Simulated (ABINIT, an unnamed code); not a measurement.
# Quasiparticle gap of PbO (Massicot) in ABINIT, part 2 of 3

Aim: the G0W0 gap of PbO (Massicot) on LDA, step by step.

ABINIT 10.8.3; LDA and many-body steps on it, plane waves. Known limits of the many-body steps: not at the basis limit; no spin-orbit coupling; coarse k mesh.

So far. Step 2 (Ground state): The gap is indirect, with the least direct gap 0.27 eV higher.

### Step 3. Bands along the symmetry lines

Level of this step: DFT, LDA, plane waves, norm-conserving pseudopotentials (ABINIT).

The cheap functional maps the bands first; the places of the edges decide which points the dearer methods must see.

run.abi

```
acell 3*1.0 Angstrom
rprim 
  5.893100000000 0.000000000000 0.000000000000
  0.000000000000 5.490400000000 0.000000000000
  0.000000000000 0.000000000000 4.752800000000
ntypat 2
znucl 82 8
natom 8
typat 1 1 1 1 2 2 2 2
xred 
  0.229700000000 0.988400000000 0.250000000000
  0.770300000000 0.011600000000 0.750000000000
  0.229700000000 0.511600000000 0.750000000000
  0.770300000000 0.488400000000 0.250000000000
  0.865300000000 0.091700000000 0.250000000000
  0.134700000000 0.908300000000 0.750000000000
  0.865300000000 0.408300000000 0.750000000000
  0.134700000000 0.591700000000 0.250000000000
pp_dirpath "pseudos"
pseudos "Pb.upf, O.upf"
ecut 42
iscf -2
irdden 1
kptopt 0
nkpt 40
kpt 
  0.00000000 0.00000000 0.00000000
  0.16666667 0.00000000 0.00000000
  0.33333333 0.00000000 0.00000000
  0.50000000 0.00000000 0.00000000
  0.50000000 0.16666667 0.00000000
  0.50000000 0.33333333 0.00000000
  0.50000000 0.50000000 0.00000000
  0.33333333 0.50000000 0.00000000
  0.16666667 0.50000000 0.00000000
  0.00000000 0.50000000 0.00000000
  0.00000000 0.33333333 0.00000000
  0.00000000 0.16666667 0.00000000
  0.00000000 0.00000000 0.00000000
  0.00000000 0.00000000 0.16666667
  0.00000000 0.00000000 0.33333333
  0.00000000 0.00000000 0.50000000
  0.16666667 0.00000000 0.50000000
  0.33333333 0.00000000 0.50000000
  0.50000000 0.00000000 0.50000000
  0.50000000 0.16666667 0.50000000
  0.50000000 0.33333333 0.50000000
  0.50000000 0.50000000 0.50000000
  0.33333333 0.50000000 0.50000000
  0.16666667 0.50000000 0.50000000
  0.00000000 0.50000000 0.50000000
  0.00000000 0.33333333 0.50000000
  0.00000000 0.16666667 0.50000000
  0.00000000 0.00000000 0.50000000
  0.50000000 0.00000000 0.00000000
  0.50000000 0.00000000 0.16666667
  0.50000000 0.00000000 0.33333333
  0.50000000 0.00000000 0.50000000
  0.00000000 0.50000000 0.00000000
  0.00000000 0.50000000 0.16666667
  0.00000000 0.50000000 0.33333333
  0.00000000 0.50000000 0.50000000
  0.50000000 0.50000000 0.00000000
  0.50000000 0.50000000 0.16666667
  0.50000000 0.50000000 0.33333333
  0.50000000 0.50000000 0.50000000
istwfk *1
nband 63
nbdbuf 2
tolwfr 1e-08
nstep 40
prtwf 0
prtvol 0
indata_prefix "in"
outdata_prefix "out"
tmpdata_prefix "tmp"
```

On the command line:

```sh
$ OMP_NUM_THREADS=1 mpirun -n 16 abinit run.abi > log
```

Numbers of over 12 decimals in the logs are rounded to 6 here.

What it wrote:

```text
.Version 10.8.3 of ABINIT. v10.8.2 released Aug 2026.

 Symmetries : space group Pb c m (# 57); Bravais oP (primitive ortho.)
[... echo of the input left out ...]
== DATASET  1 ==================================================================
-   mpi_nproc: 16, omp_nthreads: 1 (-1 if OMP is not activated)
-    --> not optimal distribution: autoparal keyword recommended in input file <--

--- !DatasetInfo
iteration_state: {dtset: 1, }
dimensions: {natom: 8, nkpt: 40, mband: 63, nsppol: 1, nspinor: 1, nspden: 1, mpw: 13562, }
cutoff_energies: {ecut:  42.0, pawecutdg:  -1.0, }
electrons: {nelect:   1.12000000E+02, charge:   0.00000000E+00, occopt:   1.00000000E+00, tsmear:   1.00000000E-02, }

 Real(R)+Recip(G) space primitive vectors, cartesian coordinates (Bohr,Bohr^-1):
 R(1)= 11.1363450  0.0000000  0.0000000  G(1)=  0.0897961  0.0000000  0.0000000
 R(2)=  0.0000000 10.3753523  0.0000000  G(2)=  0.0000000  0.0963823  0.0000000
 R(3)=  0.0000000  0.0000000  8.9814903  G(3)=  0.0000000  0.0000000  0.1113401
 Unit cell volume ucvol=  1.0377529E+03 bohr^3
 Angles (23,13,12)=  9.00000000E+01  9.00000000E+01  9.00000000E+01 degrees

 getcut: wavevector=  0.0000  0.0000  0.0000  ngfft=  72  64  54
         ecut(hartree)=     42.000   => boxcut(ratio)=   2.06089

--- Pseudopotential description ------------------------------------------------
- Pb Generated using ONCVPSP code by D. R. Hamann
- 82.00000  22.00000  180309                  znucl, zion, pspdat
12 -1012 2 -1 1638                            pspcod,pspxc,lmax,lloc,mmax
     nproj     2     2     2
  pspatm : epsatm=   27.30978712
         --- l  ekb(1:nproj) -->
             0   16.851372    2.162897
             1    7.374276    1.238028
             2    3.349308    0.414357
 pspatm: atomic psp has been read  and splines computed

- O Generated using ONCVPSP code by D. R. Hamann
-  8.00000   6.00000  201201                  znucl, zion, pspdat
12 -1012 2 -1 926                             pspcod,pspxc,lmax,lloc,mmax
     nproj     2     2     1
  pspatm : epsatm=    6.24525921
         --- l  ekb(1:nproj) -->
[...]
2   -1.033686
 pspatm: atomic psp has been read  and splines computed

--------------------------------------------------------------------------------

================================================================================
 prteigrs : about to open file out_EIG
 Non-SCF case, kpt    1 (  0.00000  0.00000  0.00000), residuals and eigenvalues=
  7.44E-09  5.44E-09  5.75E-09  6.12E-09  2.28E-09  3.23E-09  2.66E-09  4.02E-09
  3.06E-09  2.85E-09  2.63E-09  7.47E-09  2.83E-09  3.88E-09  3.27E-09  3.36E-09
  9.69E-09  3.44E-09  9.78E-09  1.87E-09  5.12E-09  8.93E-09  8.66E-09  5.98E-09
[...]
4.60E-09  2.19E-09  5.47E-09  7.22E-09  7.46E-09  1.66E-07  9.94E-06
 -4.8436E+00 -4.8436E+00 -4.8436E+00 -4.8436E+00 -2.6965E+00 -2.6965E+00
[...]
--- !ResultsGS
iteration_state: {dtset: 1, }
comment   : Summary of ground state results
lattice_vectors:
- [ 11.1363450,   0.0000000,   0.0000000, ]
- [  0.0000000,  10.3753523,   0.0000000, ]
- [  0.0000000,   0.0000000,   8.9814903, ]
lattice_lengths: [  11.13635,   10.37535,    8.98149, ]
lattice_angles: [ 90.000,  90.000,  90.000, ] # degrees, (23, 13, 12)
lattice_volume:   1.0377529E+03
convergence: {deltae:  0.000E+00, res2:  0.000E+00, residm:  9.990E-09, diffor:  0.000E+00, }
etotal    :  -9.04952370E+02
entropy   :   0.00000000E+00
fermie    :   2.33584994E-01
cartesian_stress_tensor: null
pressure_GPa: null
xred      :
- [  2.2970E-01,   9.8840E-01,   2.5000E-01, Pb]
- [  7.7030E-01,   1.1600E-02,   7.5000E-01, Pb]
- [  2.2970E-01,   5.1160E-01,   7.5000E-01, Pb]
- [  7.7030E-01,   4.8840E-01,   2.5000E-01, Pb]
- [  8.6530E-01,   9.1700E-02,   2.5000E-01,  O]
- [  1.3470E-01,   9.0830E-01,   7.5000E-01,  O]
- [  8.6530E-01,   4.0830E-01,   7.5000E-01,  O]
- [  1.3470E-01,   5.9170E-01,   2.5000E-01,  O]
cartesian_forces: null
force_length_stats: {min: null, max: null, mean: null, }

 Integrated electronic density in atomic spheres:
 ------------------------------------------------
 Atom  Sphere_radius  Integrated_density
[...]
================================================================================

 ----iterations are completed or convergence reached----

 Mean square residual over all n,k,spin=   51.432E-10; max=  99.896E-10
 reduced coordinates (array xred) for    8 atoms
[...]
0.865300000000      0.408300000000      0.750000000000
       0.134700000000      0.591700000000      0.250000000000

 cartesian coordinates (angstrom) at end:
    1      1.353645     5.426711     1.188200
    2      4.539455     0.063689     3.564600
    3      1.353645     2.808889     3.564600
[...]
7      5.099299     2.241730     3.564600
    8      0.793801     3.248670     1.188200
 length scales=  1.889726125908  1.889726125908  1.889726125908 bohr
              =  1.000000000000  1.000000000000  1.000000000000 angstroms
 prteigrs : about to open file out_EIG
 Eigenvalues (hartree) for nkpt=  40  k points:
 kpt#   1, nband= 63, wtk=  1.00000, kpt=  0.0000  0.0000  0.0000 (reduced coord)
[...]
kpt#   2, nband= 63, wtk=  1.00000, kpt=  0.1667  0.0000  0.0000 (reduced coord)
[...]
kpt#   3, nband= 63, wtk=  1.00000, kpt=  0.3333  0.0000  0.0000 (reduced coord)
[...]
kpt#  39, nband= 63, wtk=  1.00000, kpt=  0.5000  0.5000  0.3333 (reduced coord)
[...]
0.31005    0.31005    0.34821    0.34821    0.45859    0.45882    0.47505
 kpt#  40, nband= 63, wtk=  1.00000, kpt=  0.5000  0.5000  0.5000 (reduced coord)
[...]
-0.03666   -0.03666   -0.03666   -0.03666    0.15374    0.15374    0.15374    0.15374
   0.18016    0.18016    0.18016    0.18016    0.21393    0.21393    0.21393    0.21393
   0.32456    0.32456    0.32456    0.32456    0.48733    0.48733    0.48733

== END DATASET(S) ==============================================================
================================================================================

 -outvars: echo values of variables after computation  --------
            nband          63
             nkpt          40
          spgroup          57
 [... the other variables as echoed above ...]

 Calculation completed.
```

Numbers from this step:

| Property | Result |
| --- | --- |
| gap | 2.081 eV |
| k of the valence top | 0.5, 0, 0 |
| k of the conduction bottom | 0.5, 0.5, 0.3333 |
| least direct gap | 2.363 eV |

The gap is 2.081 eV, −0.280 eV from the run before at this level.

The electronic bands at the labelled points (eV, zero at the top of the highest filled band):

```csv
point,band 53,band 54,band 55,band 56,band 57,band 58,band 59,band 60
Γ,-1.26,-1.24,-0.36,-0.01,3.35,3.87,4.53,5.29
X,-1.31,-0.63,-0.48,0.00,2.75,3.17,3.64,4.88
S,-0.64,-0.64,-0.48,-0.48,3.08,3.08,4.10,4.10
Y,-0.96,-0.96,-0.19,-0.19,4.06,4.06,4.90,4.90
Γ,-1.26,-1.24,-0.36,-0.01,3.35,3.87,4.53,5.29
Z,-0.83,-0.83,-0.26,-0.26,4.12,4.12,4.82,4.82
U,-0.50,-0.50,-0.38,-0.38,3.13,3.13,3.66,3.66
R,-0.54,-0.54,-0.54,-0.54,2.48,2.48,2.48,2.48
T,-0.77,-0.77,-0.77,-0.77,3.38,3.38,3.38,3.38
Z,-0.83,-0.83,-0.26,-0.26,4.12,4.12,4.82,4.82
jump to X,-1.31,-0.63,-0.48,0.00,2.75,3.17,3.64,4.88
U,-0.50,-0.50,-0.38,-0.38,3.13,3.13,3.66,3.66
jump to Y,-0.96,-0.96,-0.19,-0.19,4.06,4.06,4.90,4.90
T,-0.77,-0.77,-0.77,-0.77,3.38,3.38,3.38,3.38
jump to S,-0.64,-0.64,-0.48,-0.48,3.08,3.08,4.10,4.10
R,-0.54,-0.54,-0.54,-0.54,2.48,2.48,2.48,2.48
```

### Step 4. Empty states on the mesh, 2×2×4 mesh, 445 bands

The sums over transitions need many empty states on a uniform mesh; this step solves for them.

run.abi

```
acell 3*1.0 Angstrom
rprim 
  5.893100000000 0.000000000000 0.000000000000
  0.000000000000 5.490400000000 0.000000000000
  0.000000000000 0.000000000000 4.752800000000
ntypat 2
znucl 82 8
natom 8
typat 1 1 1 1 2 2 2 2
xred 
  0.229700000000 0.988400000000 0.250000000000
  0.770300000000 0.011600000000 0.750000000000
  0.229700000000 0.511600000000 0.750000000000
  0.770300000000 0.488400000000 0.250000000000
  0.865300000000 0.091700000000 0.250000000000
  0.134700000000 0.908300000000 0.750000000000
  0.865300000000 0.408300000000 0.750000000000
  0.134700000000 0.591700000000 0.250000000000
pp_dirpath "pseudos"
pseudos "Pb.upf, O.upf"
ecut 42
ngkpt 2 2 4
nshiftk 1
shiftk 0 0 0
kptopt 1
chksymbreak 0
iscf -2
irdden 1
istwfk *1
nband 445
nbdbuf 40
tolwfr 1e-09
nstep 60
prtvol 0
indata_prefix "in"
outdata_prefix "out"
tmpdata_prefix "tmp"
```

On the command line:

```sh
$ OMP_NUM_THREADS=1 mpirun -n 12 abinit run.abi > log
```

What it wrote:

```text
.Version 10.8.3 of ABINIT. v10.8.2 released Aug 2026.

 Symmetries : space group Pb c m (# 57); Bravais oP (primitive ortho.)
[... echo of the input left out ...]
== DATASET  1 ==================================================================
-   mpi_nproc: 12, omp_nthreads: 1 (-1 if OMP is not activated)

--- !DatasetInfo
iteration_state: {dtset: 1, }
dimensions: {natom: 8, nkpt: 12, mband: 445, nsppol: 1, nspinor: 1, nspden: 1, mpw: 13562, }
cutoff_energies: {ecut:  42.0, pawecutdg:  -1.0, }
electrons: {nelect:   1.12000000E+02, charge:   0.00000000E+00, occopt:   1.00000000E+00, tsmear:   1.00000000E-02, }

 Real(R)+Recip(G) space primitive vectors, cartesian coordinates (Bohr,Bohr^-1):
 R(1)= 11.1363450  0.0000000  0.0000000  G(1)=  0.0897961  0.0000000  0.0000000
 R(2)=  0.0000000 10.3753523  0.0000000  G(2)=  0.0000000  0.0963823  0.0000000
 R(3)=  0.0000000  0.0000000  8.9814903  G(3)=  0.0000000  0.0000000  0.1113401
 Unit cell volume ucvol=  1.0377529E+03 bohr^3
 Angles (23,13,12)=  9.00000000E+01  9.00000000E+01  9.00000000E+01 degrees

 getcut: wavevector=  0.0000  0.0000  0.0000  ngfft=  72  64  54
         ecut(hartree)=     42.000   => boxcut(ratio)=   2.06089

--- Pseudopotential description ------------------------------------------------
- Pb Generated using ONCVPSP code by D. R. Hamann
- 82.00000  22.00000  180309                  znucl, zion, pspdat
12 -1012 2 -1 1638                            pspcod,pspxc,lmax,lloc,mmax
     nproj     2     2     2
  pspatm : epsatm=   27.30978712
         --- l  ekb(1:nproj) -->
             0   16.851372    2.162897
             1    7.374276    1.238028
             2    3.349308    0.414357
 pspatm: atomic psp has been read  and splines computed

- O Generated using ONCVPSP code by D. R. Hamann
-  8.00000   6.00000  201201                  znucl, zion, pspdat
12 -1012 2 -1 926                             pspcod,pspxc,lmax,lloc,mmax
     nproj     2     2     1
  pspatm : epsatm=    6.24525921
         --- l  ekb(1:nproj) -->
[...]
2   -1.033686
 pspatm: atomic psp has been read  and splines computed

--------------------------------------------------------------------------------

================================================================================
 prteigrs : about to open file out_EIG
 Non-SCF case, kpt    1 (  0.00000  0.00000  0.00000), residuals and eigenvalues=
  5.27E-10  5.20E-10  6.25E-10  5.25E-10  5.78E-10  7.04E-10  7.62E-10  6.46E-10
  6.49E-10  6.21E-10  6.53E-10  7.59E-10  6.54E-10  6.98E-10  6.55E-10  7.77E-10
  1.16E-10  3.73E-10  3.52E-10  4.70E-10  6.61E-10  8.16E-10  6.89E-10  7.39E-10
[...]
1.61E-04  5.62E-04  1.93E-03  1.21E-03  1.91E-03
 -4.8436E+00 -4.8436E+00 -4.8436E+00 -4.8436E+00 -2.6965E+00 -2.6965E+00
 -2.6964E+00 -2.6964E+00 -2.6962E+00 -2.6962E+00 -2.6962E+00 -2.6962E+00
 -2.6945E+00 -2.6945E+00 -2.6945E+00 -2.6945E+00 -4.0588E-01 -4.0262E-01
[...]
3.7923E+00  3.7941E+00  3.8018E+00  3.8110E+00  3.8302E+00  3.8352E+00
  3.8390E+00  3.8477E+00  3.8548E+00  3.8571E+00  3.8592E+00  3.8702E+00
  3.8862E+00
 prteigrs : prtvol=0 or 1, do not print more k-points.

--- !ResultsGS
iteration_state: {dtset: 1, }
comment   : Summary of ground state results
lattice_vectors:
- [ 11.1363450,   0.0000000,   0.0000000, ]
- [  0.0000000,  10.3753523,   0.0000000, ]
- [  0.0000000,   0.0000000,   8.9814903, ]
lattice_lengths: [  11.13635,   10.37535,    8.98149, ]
lattice_angles: [ 90.000,  90.000,  90.000, ] # degrees, (23, 13, 12)
lattice_volume:   1.0377529E+03
convergence: {deltae:  0.000E+00, res2:  0.000E+00, residm:  9.994E-10, diffor:  0.000E+00, }
etotal    :  -9.04952370E+02
entropy   :   0.00000000E+00
fermie    :   2.33584994E-01
cartesian_stress_tensor: null
pressure_GPa: null
xred      :
- [  2.2970E-01,   9.8840E-01,   2.5000E-01, Pb]
- [  7.7030E-01,   1.1600E-02,   7.5000E-01, Pb]
- [  2.2970E-01,   5.1160E-01,   7.5000E-01, Pb]
- [  7.7030E-01,   4.8840E-01,   2.5000E-01, Pb]
- [  8.6530E-01,   9.1700E-02,   2.5000E-01,  O]
- [  1.3470E-01,   9.0830E-01,   7.5000E-01,  O]
- [  8.6530E-01,   4.0830E-01,   7.5000E-01,  O]
- [  1.3470E-01,   5.9170E-01,   2.5000E-01,  O]
cartesian_forces: null
force_length_stats: {min: null, max: null, mean: null, }

 Integrated electronic density in atomic spheres:
 ------------------------------------------------
 Atom  Sphere_radius  Integrated_density
[...]
================================================================================

 ----iterations are completed or convergence reached----

 Mean square residual over all n,k,spin=   45.330E-11; max=  99.942E-11
 reduced coordinates (array xred) for    8 atoms
[...]
0.865300000000      0.408300000000      0.750000000000
       0.134700000000      0.591700000000      0.250000000000

 cartesian coordinates (angstrom) at end:
    1      1.353645     5.426711     1.188200
    2      4.539455     0.063689     3.564600
    3      1.353645     2.808889     3.564600
[...]
7      5.099299     2.241730     3.564600
    8      0.793801     3.248670     1.188200
 length scales=  1.889726125908  1.889726125908  1.889726125908 bohr
              =  1.000000000000  1.000000000000  1.000000000000 angstroms
 prteigrs : about to open file out_EIG
 Eigenvalues (hartree) for nkpt=  12  k points:
 kpt#   1, nband=445, wtk=  0.06250, kpt=  0.0000  0.0000  0.0000 (reduced coord)
[...]
3.74043    3.74346    3.75542    3.75559    3.76811    3.76920    3.78317    3.78377
   3.79227    3.79409    3.80183    3.81098    3.83019    3.83515    3.83904    3.84768
   3.85481    3.85711    3.85924    3.87018    3.88624
 prteigrs : prtvol=0 or 1, do not print more k-points.

== END DATASET(S) ==============================================================
================================================================================

 -outvars: echo values of variables after computation  --------
            nband         445
             nkpt          12
          spgroup          57
 [... the other variables as echoed above ...]

 Calculation completed.
```

Numbers from this step:

| Item | Value |
| --- | --- |
| gap | 2.361 eV |
| k of the valence top | 0.5, 0, 0 |
| k of the conduction bottom | 0.5, 0.5, 0.25 |
| least direct gap | 2.745 eV |
| k points computed | 12 |
| lowest point of the top converged band, above the valence top | 90.7081 eV |

On this mesh the gap is 2.361 eV.

### Step 5. Screening, 2×2×4 mesh, 405 bands, screening to 176.9 eV

The RPA dielectric matrix is built and inverted for each q.

This step: RPA screening on LDA, plane waves, norm-conserving pseudopotentials.

run.abi, as its differences from that of step 4:

```diff
@@ -26,10 +26,11 @@
 chksymbreak 0
-iscf -2
-irdden 1
 istwfk *1
-nband 445
-nbdbuf 40
-tolwfr 1e-09
-nstep 60
-prtvol 0
+occopt 1
+irdwfk 1
+optdriver 3
+nband 405
+ecuteps 6.5
+inclvkb 2
+awtr 1
+symchi 1
 indata_prefix "in"
```

On the command line:

```sh
$ OMP_NUM_THREADS=1 mpirun -n 16 abinit run.abi > log
```

What it wrote:

```text
.Version 10.8.3 of ABINIT. v10.8.2 released Aug 2026.

 Symmetries : space group Pb c m (# 57); Bravais oP (primitive ortho.)
[... echo of the input left out ...]
== DATASET  1 ==================================================================
-   mpi_nproc: 16, omp_nthreads: 1 (-1 if OMP is not activated)

--- !DatasetInfo
iteration_state: {dtset: 1, }
dimensions: {natom: 8, nkpt: 12, mband: 405, nsppol: 1, nspinor: 1, nspden: 1, mpw: 13562, }
cutoff_energies: {ecut:  42.0, pawecutdg:  -1.0, }
electrons: {nelect:   1.12000000E+02, charge:   0.00000000E+00, occopt:   1.00000000E+00, tsmear:   1.00000000E-02, }

 SCREENING: Calculation of the susceptibility and dielectric matrices

 Based on a program developped by R.W. Godby, V. Olevano, G. Onida, and L. Reining.
 Incorporated in ABINIT by V. Olevano, G.-M. Rignanese, and M. Torrent.
.Using double precision arithmetic ; gwpc =  8

[... cell and pseudopotentials left out ...]
--------------------------------------------------------------------------------

 ==== K-mesh for the wavefunctions ====
 Number of points in the irreducible wedge :    12
[... list of points left out ...]
 Together with  8 symmetry operations and time-reversal symmetry
 yields    16 points in the full Brillouin Zone.

 ==== Q-mesh for the screening function ====
 Number of points in the irreducible wedge :    12
[... list of points left out ...]
 Together with  8 symmetry operations and time-reversal symmetry
 yields    16 points in the full Brillouin Zone.

 setmesh: FFT mesh size selected  =    50x   48x   40
          total number of points  =        96000

 vcoul_init : cutoff-mode = AUXILIARY_FUNCTION
 q-points for optical limit:   1
     1)      0.000010    0.000020    0.000030

- screening: taking advantage of time-reversal symmetry
- Maximum band index for partially occupied states nbvw = 56
- Remaining bands to be divided among processors   nbcw = 349
- Number of bands treated by each node ~21

 Number of electrons calculated from density =  112.0000; Expected =  112.0000
 average of density, n =  0.107926
 r_s =    1.3030
 omega_plasma =   31.6897 [eV]

 calculating chi0 at frequencies [eV] :
  1    0.000000E+00    0.000000E+00
  2    0.000000E+00    3.168966E+01

--------------------------------------------------------------------------------
  q-point number  1        q = ( 0.000000, 0.000000, 0.000000) [r.l.u.]
--------------------------------------------------------------------------------
[... chi0 elements left out ...]
 For q-point:  0.000010 0.000020 0.000030
  dielectric constant =   6.6562
  dielectric constant without local fields =   7.5620

  Average fulfillment of the sum rule on Im[epsilon] for q-point    1 :     76.60  [%]
[... wings left out ...]
  q-point number  2        q = ( 0.500000, 0.000000, 0.000000) [r.l.u.]
--------------------------------------------------------------------------------
[... chi0 elements left out ...]
  Average fulfillment of the sum rule on Im[epsilon] for q-point    2 :     81.91  [%]

 [... 10 further q-points ...]
```

Numbers from this step:

```
ε∞ with local fields, on this mesh, along the program's q direction : 6.656
the same without local fields                                       : 7.562
plasma frequency                                                    : 31.69 eV
plane waves in the screening matrix                                 : 821
```

Local fields lower ε∞ by 12 %. On a Γ-centred mesh this coarse the value itself is usually too large, while a short band sum pulls it down.

[end of part 2 of 3]

[Paths, hosts, dates, memory and timing lines, banners, echoed tables and standing remarks are left out of the program output.]

[Logs are printed without paths, hosts, clocks, repeated set-up lines and the standing remarks that a program may print on its own settings, such as how far it seeks lower states.]

[Runs of the session that timed out or met a known fault of the program may be left out.]

[Hosts, paths, dates, database ids (printed as entryN), source tags and the programs' standing remarks are cut or masked in the printed files.]

[G0W0 gaps are taken among the corrected bands and points alone; a level outside them can change the order at an edge.]

[Where the unnamed code stands beside ABINIT at settings called matched, ABINIT's density can come from a denser mesh and the files from another edition; pairs whose starting gaps differed by over 0.03 eV were left out, so agreement reads better than it is.]
